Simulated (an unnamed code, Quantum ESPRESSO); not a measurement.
# Rb2Te (Fm-3m): zone-centre phonons, part 2 of 3

Wanted: the vibrations of Rb2Te (Fm-3m) at Γ, by two programs.

Quantum ESPRESSO 7.5; DFT LDA, scalar-relativistic, plane waves, PseudoDojo norm-conserving pseudopotentials.

So far. Step 2 (A first look): A gap of 1.6 eV opens on this mesh, so the crystal is taken as an insulator; the start stands at -1.4 GPa. Step 4 (Self-consistent run for the response): The cell stands at -0.13 GPa, close enough for phonons. The relaxed cell has a = 8.262 Å (conventional setting).

## Step 5: Linear response at Γ

At q = 0 one unit cell holds all displacements; symmetry groups them into irreducible representations that are solved one by one. The response to a field gives ε∞ and the Born charges, which polar modes need.

Input file ph.in:

```
phonons
&INPUTPH
  prefix = 'x'
  outdir = './tmp'
  fildyn = 'g.dyn'
  tr2_ph = 1.0d-18
  epsil  = .true.
/
0.000000000 0.000000000 0.000000000
```

Launch:

```console
OMP_NUM_THREADS=1 mpirun -n 4 ph.x -nk 4 -in ph.in > ph.out
```

The log of the run:

```text
[banners, grids, parts of the stress and lines that vanish by symmetry left out]
[banner, memory and clock lines left out]
Program PHONON v.7.5

     ./tmp/x.save/

     IMPORTANT: XC functional enforced from input :
     Exchange-correlation= PW
                           (   1   4   0   0   0   0   0)
     Any further DFT definition will be discarded
     Please, verify this is what you really want

     G-vector sticks info

     Reading collected, re-writing distributed wavefunctions in ./tmp/

     Number and degeneracy of irreps per q-point
       N         xq(1)         xq(2)         xq(3)   N irreps
       1   0.000000000   0.000000000   0.000000000       3
        3   3   3

     Calculation of q =    0.0000000   0.0000000   0.0000000

     phonons

     bravais-lattice index     =            2
     lattice parameter (alat)  =      15.6137  a.u.
     unit-cell volume          =     951.6034 (a.u.)^3
     number of atoms/cell      =            3
     number of atomic types    =            2
     kinetic-energy cut-off    =      68.0000  Ry
     charge density cut-off    =     272.0000  Ry
     convergence threshold     =      1.0E-18
     beta                      =       0.7000
     number of iterations used =            4
     Exchange-correlation= PW
                           (   1   4   0   0   0   0   0)

     celldm(1)=   15.61368  celldm(2)=    0.00000  celldm(3)=    0.00000
     celldm(4)=    0.00000  celldm(5)=    0.00000  celldm(6)=    0.00000

     crystal axes: (cart. coord. in units of alat)
               a(1) = ( -0.5000  0.0000  0.5000 )
               a(2) = (  0.0000  0.5000  0.5000 )
               a(3) = ( -0.5000  0.5000  0.0000 )

     reciprocal axes: (cart. coord. in units 2 pi/alat)
               b(1) = ( -1.0000 -1.0000  1.0000 )
               b(2) = (  1.0000  1.0000  1.0000 )
               b(3) = ( -1.0000  1.0000 -1.0000 )

     Atoms inside the unit cell:

     Cartesian axes

     site n.  atom      mass           positions (alat units)
        1  Rb     85.4678   tau(    1) = (   -0.75000    0.75000    0.75000  )
        2  Rb     85.4678   tau(    2) = (   -0.25000    0.25000    0.25000  )
        3  Te    127.6000   tau(    3) = (    0.00000    0.00000    0.00000  )

     Computing dynamical matrix for
                    q = (   0.0000000   0.0000000   0.0000000 )

     49 Sym.Ops. (with q -> -q+G )

     G cutoff = 1679.6540  (  71921 G-vectors)     FFT grid: ( 60, 60, 60)
     number of k points=    16
                       cart. coord. in units 2pi/alat
        k(    1) = (   0.0000000   0.0000000   0.0000000), wk =   0.0092593
        k(    2) = (  -0.1666667   0.1666667  -0.1666667), wk =   0.0740741
        k(    3) = (  -0.3333333   0.3333333  -0.3333333), wk =   0.0740741
        [... further k-points left out ...]

     PseudoPot. # 1 for Rb read from file:
     ./pseudo/Rb.upf
     Pseudo is Norm-conserving + core correction, Zval =  9.0
     Using radial grid of 2226 points,  6 beta functions with:
                l(1) =   0
                l(2) =   0
                l(3) =   1
                l(4) =   1
                l(5) =   2
                l(6) =   2

     PseudoPot. # 2 for Te read from file:
     ./pseudo/Te.upf
     Pseudo is Norm-conserving + core correction, Zval = 16.0
     Using radial grid of 1278 points,  6 beta functions with:
                l(1) =   0
                l(2) =   0
                l(3) =   1
                l(4) =   1
                l(5) =   2
                l(6) =   2

     Mode symmetry, O_h (m-3m)  point group:

     Electric field:
     Dielectric constant
     Born effective charges as d Force / d E

     Atomic displacements:
     There are    3 irreducible representations

     Representation     1      3 modes -  To be done

     Representation     2      3 modes -  To be done

     Representation     3      3 modes -  To be done

     Alpha used in Ewald sum =   2.6000

     Electric Fields Calculation

      thresh= 1.000E-02 alpha_mix =  0.700 |ddv_scf|^2 =  1.036E-07

      thresh= 3.218E-05 alpha_mix =  0.700 |ddv_scf|^2 =  2.392E-08

      thresh= 1.547E-05 alpha_mix =  0.700 |ddv_scf|^2 =  3.678E-10

      thresh= 1.918E-06 alpha_mix =  0.700 |ddv_scf|^2 =  1.035E-11

      thresh= 3.218E-07 alpha_mix =  0.700 |ddv_scf|^2 =  8.522E-13

      thresh= 9.231E-08 alpha_mix =  0.700 |ddv_scf|^2 =  4.239E-15

      thresh= 6.510E-09 alpha_mix =  0.700 |ddv_scf|^2 =  2.267E-16

      thresh= 1.506E-09 alpha_mix =  0.700 |ddv_scf|^2 =  1.111E-18

      thresh= 1.054E-10 alpha_mix =  0.700 |ddv_scf|^2 =  7.608E-20

     End of electric fields calculation

          Dielectric constant in cartesian axis

          (       3.636034494       0.000000000       0.000000000 )
          (      -0.000000000       3.636034494      -0.000000000 )
          (       0.000000000       0.000000000       3.636034494 )

          Effective charges (d Force / dE) in cartesian axis without acoustic sum rule applied (asr)

           atom    1  Rb    Mean Z*:        0.94213
      Ex  (        0.94213        0.00000        0.00000 )
      Ey  (        0.00000        0.94213       -0.00000 )
      Ez  (        0.00000       -0.00000        0.94213 )
           atom    2  Rb    Mean Z*:        0.94213
      Ex  (        0.94213        0.00000       -0.00000 )
      Ey  (        0.00000        0.94213       -0.00000 )
      Ez  (        0.00000       -0.00000        0.94213 )
           atom    3  Te    Mean Z*:       -1.88735
      Ex  (       -1.88735        0.00000        0.00000 )
      Ey  (        0.00000       -1.88735       -0.00000 )
      Ez  (        0.00000       -0.00000       -1.88735 )

          Effective charges Sum: Mean:       -0.00310
             -0.00310        0.00000        0.00000
              0.00000       -0.00310       -0.00000
              0.00000       -0.00000       -0.00310

          Effective charges (d Force / dE) in cartesian axis with asr applied:
           atom    1  Rb    Mean Z*:        0.94316
      E*x (        0.94316       -0.00000        0.00000 )
      E*y (        0.00000        0.94316        0.00000 )
      E*z (        0.00000        0.00000        0.94316 )
           atom    2  Rb    Mean Z*:        0.94316
      E*x (        0.94316       -0.00000       -0.00000 )
      E*y (       -0.00000        0.94316        0.00000 )
      E*z (       -0.00000        0.00000        0.94316 )
           atom    3  Te    Mean Z*:       -1.88632
      E*x (       -1.88632        0.00000        0.00000 )
      E*y (        0.00000       -1.88632       -0.00000 )
      E*z (        0.00000       -0.00000       -1.88632 )

     Representation #   1 modes #   1   2   3

     Self-consistent Calculation

      thresh= 1.000E-02 alpha_mix =  0.700 |ddv_scf|^2 =  1.234E-07

      thresh= 3.513E-05 alpha_mix =  0.700 |ddv_scf|^2 =  2.077E-08

      thresh= 1.441E-05 alpha_mix =  0.700 |ddv_scf|^2 =  5.788E-11

      thresh= 7.608E-07 alpha_mix =  0.700 |ddv_scf|^2 =  7.791E-13

      thresh= 8.826E-08 alpha_mix =  0.700 |ddv_scf|^2 =  3.851E-15

[...]
End of self-consistent calculation

     Convergence has been achieved

     Representation #   2 modes #   4   5   6

     Self-consistent Calculation

[...]
End of self-consistent calculation

     Convergence has been achieved

     Representation #   3 modes #   7   8   9

     Self-consistent Calculation

[...]
thresh= 2.474E-05 alpha_mix =  0.700 |ddv_scf|^2 =  9.857E-09

      thresh= 9.928E-06 alpha_mix =  0.700 |ddv_scf|^2 =  2.591E-10

      thresh= 1.610E-06 alpha_mix =  0.700 |ddv_scf|^2 =  9.278E-12

      thresh= 3.046E-07 alpha_mix =  0.700 |ddv_scf|^2 =  4.974E-14

      thresh= 2.230E-08 alpha_mix =  0.700 |ddv_scf|^2 =  1.383E-15

      thresh= 3.718E-09 alpha_mix =  0.700 |ddv_scf|^2 =  2.500E-17

      thresh= 5.000E-10 alpha_mix =  0.700 |ddv_scf|^2 =  7.886E-19

     End of self-consistent calculation

     Convergence has been achieved

     Number of q in the star =    1
     List of q in the star:
          1   0.000000000   0.000000000   0.000000000

          Dielectric constant in cartesian axis

          (       3.636034494       0.000000000       0.000000000 )
          (      -0.000000000       3.636034494      -0.000000000 )
          (       0.000000000       0.000000000       3.636034494 )

          Effective charges (d Force / dE) in cartesian axis without acoustic sum rule applied (asr)

           atom    1  Rb    Mean Z*:        0.94213
      Ex  (        0.94213        0.00000        0.00000 )
      Ey  (        0.00000        0.94213       -0.00000 )
      Ez  (        0.00000       -0.00000        0.94213 )
           atom    2  Rb    Mean Z*:        0.94213
      Ex  (        0.94213        0.00000       -0.00000 )
      Ey  (        0.00000        0.94213       -0.00000 )
      Ez  (        0.00000       -0.00000        0.94213 )
           atom    3  Te    Mean Z*:       -1.88735
      Ex  (       -1.88735        0.00000        0.00000 )
      Ey  (        0.00000       -1.88735       -0.00000 )
      Ez  (        0.00000       -0.00000       -1.88735 )

          Effective charges Sum: Mean:       -0.00310
             -0.00310        0.00000        0.00000
              0.00000       -0.00310       -0.00000
              0.00000       -0.00000       -0.00310

          Effective charges (d Force / dE) in cartesian axis with asr applied:
           atom    1  Rb    Mean Z*:        0.94316
      E*x (        0.94316       -0.00000        0.00000 )
      E*y (        0.00000        0.94316        0.00000 )
      E*z (        0.00000        0.00000        0.94316 )
           atom    2  Rb    Mean Z*:        0.94316
      E*x (        0.94316       -0.00000       -0.00000 )
      E*y (       -0.00000        0.94316        0.00000 )
      E*z (       -0.00000        0.00000        0.94316 )
           atom    3  Te    Mean Z*:       -1.88632
      E*x (       -1.88632        0.00000        0.00000 )
      E*y (        0.00000       -1.88632       -0.00000 )
      E*z (        0.00000       -0.00000       -1.88632 )

     Diagonalizing the dynamical matrix

     q = (    0.000000000   0.000000000   0.000000000 )

 **************************************************************************
     freq (    1) =      -0.051510 [THz] =      -1.718198 [cm-1]
     freq (    2) =      -0.051510 [THz] =      -1.718198 [cm-1]
     freq (    3) =      -0.051510 [THz] =      -1.718198 [cm-1]
     freq (    4) =       2.279899 [THz] =      76.049237 [cm-1]
     freq (    5) =       2.279899 [THz] =      76.049237 [cm-1]
     freq (    6) =       2.279899 [THz] =      76.049237 [cm-1]
     freq (    7) =       2.728069 [THz] =      90.998570 [cm-1]
     freq (    8) =       2.728069 [THz] =      90.998570 [cm-1]
     freq (    9) =       2.728069 [THz] =      90.998570 [cm-1]
 **************************************************************************

     Mode symmetry, O_h (m-3m)  point group:

     freq (   1-   3) =         -1.7  [cm-1]   --> T_1u G_15  G_4- I
     freq (   4-   6) =         76.0  [cm-1]   --> T_2g G_25' G_5+ R
     freq (   7-   9) =         91.0  [cm-1]   --> T_1u G_15  G_4- I
```

Numbers from this step:

```
miss of the charge sum rule                                       : 0.003090 e
largest acoustic frequency at the zone centre before the sum rule : -1.72 cm⁻¹
highest optical zone-centre mode (no LO-TO term)                  : 91 cm⁻¹
lowest optical zone-centre mode                                   : 76.05 cm⁻¹
mean high-frequency dielectric constant                           : 3.636
largest Born charge in size (third of the trace)                  : 1.887 e
```

Born charge (rows field, columns displacement), before the sum rule (e), principal values of the symmetric part by kind of site:

| atom | atoms with these values | low | middle | high | mean |
| --- | --- | --- | --- | --- | --- |
| Rb1 | 2 | 0.94 | 0.94 | 0.94 | 0.94 |
| Te3 | 1 | -1.89 | -1.89 | -1.89 | -1.89 |

In full for Te3:

```
-1.89  0.00  0.00
 0.00 -1.89  0.00
 0.00  0.00 -1.89
```

High-frequency dielectric tensor:

```
3.64 0.00 0.00
0.00 3.64 0.00
0.00 0.00 3.64
```

The acoustic modes at Γ come out as far as 1.7 cm⁻¹ from zero, where they should vanish, a small numerical error; the Born charges miss their sum rule by 0.0031 e, which is good.

## Step 6: Zone-centre analysis

A rigid shift of the crystal must cost nothing, but grids and finite bases break this; the acoustic sum rule is imposed before the matrix is diagonalised again. With Born charges the intensities follow, and the static dielectric tensor.

Input file dynmat.in:

```
&INPUT
  fildyn = 'g.dyn'
  asr    = 'simple'
  fileig = 'dynmat.eig'
  lperm  = .true.
/
```

Launch:

```console
dynmat.x -in dynmat.in > dynmat.out
```

The log of the run:

```text
[banner, memory and clock lines left out]
Program DYNMAT v.7.5

     Reading Dynamical Matrix from file g.dyn
     ...Force constants read
     ...epsilon and Z* read
     A direction for q was not specified:TO-LO splitting will be absent

     Polarizability (A^3 units)
     multiply by 0.532289 for Clausius-Mossotti correction
        29.580168   -0.000000    0.000000
         0.000000   29.580168    0.000000
         0.000000   -0.000000   29.580168

     IR activities are in (D/A)^2/amu units

# mode   [cm-1]    [THz]      IR
    1     -0.00   -0.0000    0.0000
    2     -0.00   -0.0000    0.0000
    3     -0.00   -0.0000    0.0000
    4     76.07    2.2804    0.0000
    5     76.07    2.2804    0.0000
    6     76.07    2.2804    0.0000
    7     91.02    2.7286    1.1236
    8     91.02    2.7286    1.1236
    9     91.02    2.7286    1.1236

Electronic dielectric permittivity tensor (relative, adimensional)
         3.636034   -0.000000    0.000000
         0.000000    3.636034    0.000000
         0.000000   -0.000000    3.636034

 ... with zone-center polar mode contributions
         5.687569    0.000000   -0.000000
         0.000000    5.687569    0.000000
        -0.000000    0.000000    5.687569

[end of the log left out, with the tail of the file of modes that dynmat.x writes under the same name]
```

Read from the output:

```
highest optical zone-centre mode (no LO-TO term) : 91.02 cm⁻¹
lowest optical zone-centre mode                  : 76.07 cm⁻¹
mean static dielectric constant                  : 5.688
```

Unit eigenvectors of the mass-weighted matrix after the sum rule; no LO-TO term. Modes at Γ, with each element's share of the kinetic energy:

| mode | frequency (cm⁻¹) | symmetry | Rb % | Te % |
| --- | --- | --- | --- | --- |
| 1 | 0.0 | acoustic | 57 | 43 |
| 2 | 0.0 | acoustic | 57 | 43 |
| 3 | 0.0 | acoustic | 57 | 43 |
| 4 | 76.1 | T2g | 100 | 0 |
| 5 | 76.1 | T2g | 100 | 0 |
| 6 | 76.1 | T2g | 100 | 0 |
| 7 | 91.0 | T1u | 43 | 57 |
| 8 | 91.0 | T1u | 43 | 57 |
| 9 | 91.0 | T1u | 43 | 57 |

Displacements in mode 4 (76.1 cm⁻¹), the largest set to 1:
```
Rb1  1.00  0.70 -0.94
Rb2 -1.00 -0.70  0.94
Te3  0.00  0.00  0.00
```

Displacements in mode 8 (91.0 cm⁻¹), the largest set to 1:
```
Rb1  0.00  0.00 -0.75
Rb2  0.00  0.00 -0.75
Te3  0.00  0.00  1.00
```

Degenerate modes summed, no LO-TO term. Lines of the infrared spectrum (strongest = 100):

| position (cm⁻¹) | lines merged | label | IR intensity, relative |
| --- | --- | --- | --- |
| 76 | 3 | T2g | 0.0 |
| 91 | 3 | T1u | 100 |

Static dielectric tensor (ions relaxed, fixed cell):

```
5.69 0.00 0.00
0.00 5.69 0.00
0.00 0.00 5.69
```

The rule moves no optical mode by more than 0.1 cm⁻¹.

## Step 7: Sum rules set otherwise (asr no)

Without the rule the raw error of the acoustic modes shows.

Input file dynmat.in:

```
&INPUT
  fildyn = 'g.dyn'
  asr    = 'no'
  fileig = 'dynmat.eig'
  lperm  = .true.
/
```

Launch:

```console
dynmat.x -in dynmat.in > dynmat.out
```

The log of the run:

```text
[banner, memory and clock lines left out]
Program DYNMAT v.7.5

     Reading Dynamical Matrix from file g.dyn
     ...Force constants read
     ...epsilon and Z* read
     A direction for q was not specified:TO-LO splitting will be absent

     Polarizability (A^3 units)
     multiply by 0.532289 for Clausius-Mossotti correction
        29.580168   -0.000000    0.000000
         0.000000   29.580168    0.000000
         0.000000   -0.000000   29.580168

     IR activities are in (D/A)^2/amu units

# mode   [cm-1]    [THz]      IR
    1     -1.72   -0.0515    0.0000
    2     -1.72   -0.0515    0.0000
    3     -1.72   -0.0515    0.0000
    4     76.05    2.2799    0.0000
    5     76.05    2.2799    0.0000
    6     76.05    2.2799    0.0000
    7     91.00    2.7281    1.1233
    8     91.00    2.7281    1.1233
    9     91.00    2.7281    1.1233

Electronic dielectric permittivity tensor (relative, adimensional)
         3.636034   -0.000000    0.000000
         0.000000    3.636034    0.000000
         0.000000   -0.000000    3.636034

 ... with zone-center polar mode contributions
         5.687683   -0.000000   -0.000000
        -0.000000    5.687683    0.000000
        -0.000000    0.000000    5.687683

[end of the log left out, with the tail of the file of modes that dynmat.x writes under the same name]
```

This step gave:

- highest optical zone-centre mode (no LO-TO term): 91 cm⁻¹
- lowest optical zone-centre mode: 76.05 cm⁻¹

Zone-centre frequencies as printed; negative means imaginary. Modes:

| mode | frequency (cm⁻¹) |
| --- | --- |
| 1 | -1.72 |
| 2 | -1.72 |
| 3 | -1.72 |
| 4 | 76.05 |
| 5 | 76.05 |
| 6 | 76.05 |
| 7 | 91 |
| 8 | 91 |
| 9 | 91 |

Against the first rule no mode moves by more than 1.8 cm⁻¹.

## Step 8: Sum rules set otherwise: a sum rule for molecules or wires on a crystal

This rule also removes rotations, which suits wires and not a crystal; it is tried to see the harm.

Input file dynmat.in:

```
&INPUT
  fildyn = 'g.dyn'
  asr    = 'one-dim'
  fileig = 'dynmat.eig'
  lperm  = .true.
/
```

Launch:

```console
dynmat.x -in dynmat.in > dynmat.out
```

The log of the run:

```text
[banner, memory and clock lines left out]
Program DYNMAT v.7.5

     Reading Dynamical Matrix from file g.dyn
     ...Force constants read
     ...epsilon and Z* read
asr rotation axis in 1D system=    3
     Acoustic Sum Rule: || Z*(ASR) - Z*(orig)|| =    1.746397E+00
     Acoustic Sum Rule: ||dyn(ASR) - dyn(orig)||=    5.945676E-02
     A direction for q was not specified:TO-LO splitting will be absent

     Polarizability (A^3 units)
     multiply by 0.532289 for Clausius-Mossotti correction
        29.580168   -0.000000    0.000000
         0.000000   29.580168    0.000000
         0.000000   -0.000000   29.580168

     IR activities are in (D/A)^2/amu units

# mode   [cm-1]    [THz]      IR
    1     -0.00   -0.0000    0.0000
    2     -0.00   -0.0000    0.0000
    3      0.00    0.0000    0.0000
    4      0.00    0.0000    0.0000
    5     76.05    2.2799    0.0000
    6     76.05    2.2799    0.0000
    7     84.35    2.5286    0.5592
    8     91.00    2.7280    1.1236
    9     91.00    2.7280    1.1236

Electronic dielectric permittivity tensor (relative, adimensional)
         3.636034   -0.000000    0.000000
         0.000000    3.636034    0.000000
         0.000000   -0.000000    3.636034

 ... with zone-center polar mode contributions
         5.256645   -0.431723   -0.000000
        -0.431723    5.256645   -0.000000
        -0.000000   -0.000000    5.688368

[end of the log left out, with the tail of the file of modes that dynmat.x writes under the same name]
```

The run ended normally, but on settings that are not sound.

The fault: a sum rule for molecules or wires on a crystal; 1 optical mode is projected out to zero frequency, as if it were a rotation, and the static dielectric tensor is spoilt.

For a crystal the rule has to be 'simple' or 'crystal'.

Zone-centre frequencies as printed; negative means imaginary. Modes:

| mode | frequency (cm⁻¹) |
| --- | --- |
| 1 | 0 |
| 2 | 0 |
| 3 | 0 |
| 4 | 0 |
| 5 | 76.05 |
| 6 | 76.05 |
| 7 | 84.35 |
| 8 | 91 |
| 9 | 91 |

## Step 9: Modes along a direction of q (1 0 0)

A longitudinal polar mode sets up a macroscopic field that stiffens it; the term hangs on the direction from which q goes to zero.

Input file dynmat.in:

```
&INPUT
  fildyn = 'g.dyn'
  asr    = 'simple'
  fileig = 'dynmat.eig'
  q(1)   = 1.0
  q(2)   = 0.0
  q(3)   = 0.0
/
```

Launch:

```console
dynmat.x -in dynmat.in > dynmat.out
```

The log of the run:

```text
[banner, memory and clock lines left out]
Program DYNMAT v.7.5

     Reading Dynamical Matrix from file g.dyn
     ...Force constants read
     ...epsilon and Z* read

     Polarizability (A^3 units)
     multiply by 0.532289 for Clausius-Mossotti correction
        29.580168   -0.000000    0.000000
         0.000000   29.580168    0.000000
         0.000000   -0.000000   29.580168

     IR activities are in (D/A)^2/amu units

# mode   [cm-1]    [THz]      IR
    1     -0.00   -0.0000    0.0000
    2     -0.00   -0.0000    0.0000
    3      0.00    0.0000    0.0000
    4     76.07    2.2804    0.0000
    5     76.07    2.2804    0.0000
    6     76.07    2.2804    0.0000
    7     91.02    2.7286    1.1236
    8     91.02    2.7286    1.1236
    9    113.83    3.4126    1.1236

[end of the log left out, with the tail of the file of modes that dynmat.x writes under the same name]
```

Numbers from this step:

* highest mode moved by the LO-TO term: 113.8 cm⁻¹

Zone-centre frequencies as printed; negative means imaginary. Modes:

| mode | frequency (cm⁻¹) |
| --- | --- |
| 1 | 0 |
| 2 | 0 |
| 3 | 0 |
| 4 | 76.07 |
| 5 | 76.07 |
| 6 | 76.07 |
| 7 | 91.02 |
| 8 | 91.02 |
| 9 | 113.8 |

The field moves one mode, from 91 to 114 cm⁻¹; the others stay.

[end of part 2 of 3]

[Host names and launcher messages were left out of these logs when they were recorded.]

[Logs are printed without paths, hosts, clocks, repeated set-up lines and the standing remarks that a program may print on its own settings, such as how far it seeks lower states.]

[Hosts, paths, dates, database ids (printed as entryN), source tags and the programs' standing remarks are cut or masked in the printed files.]
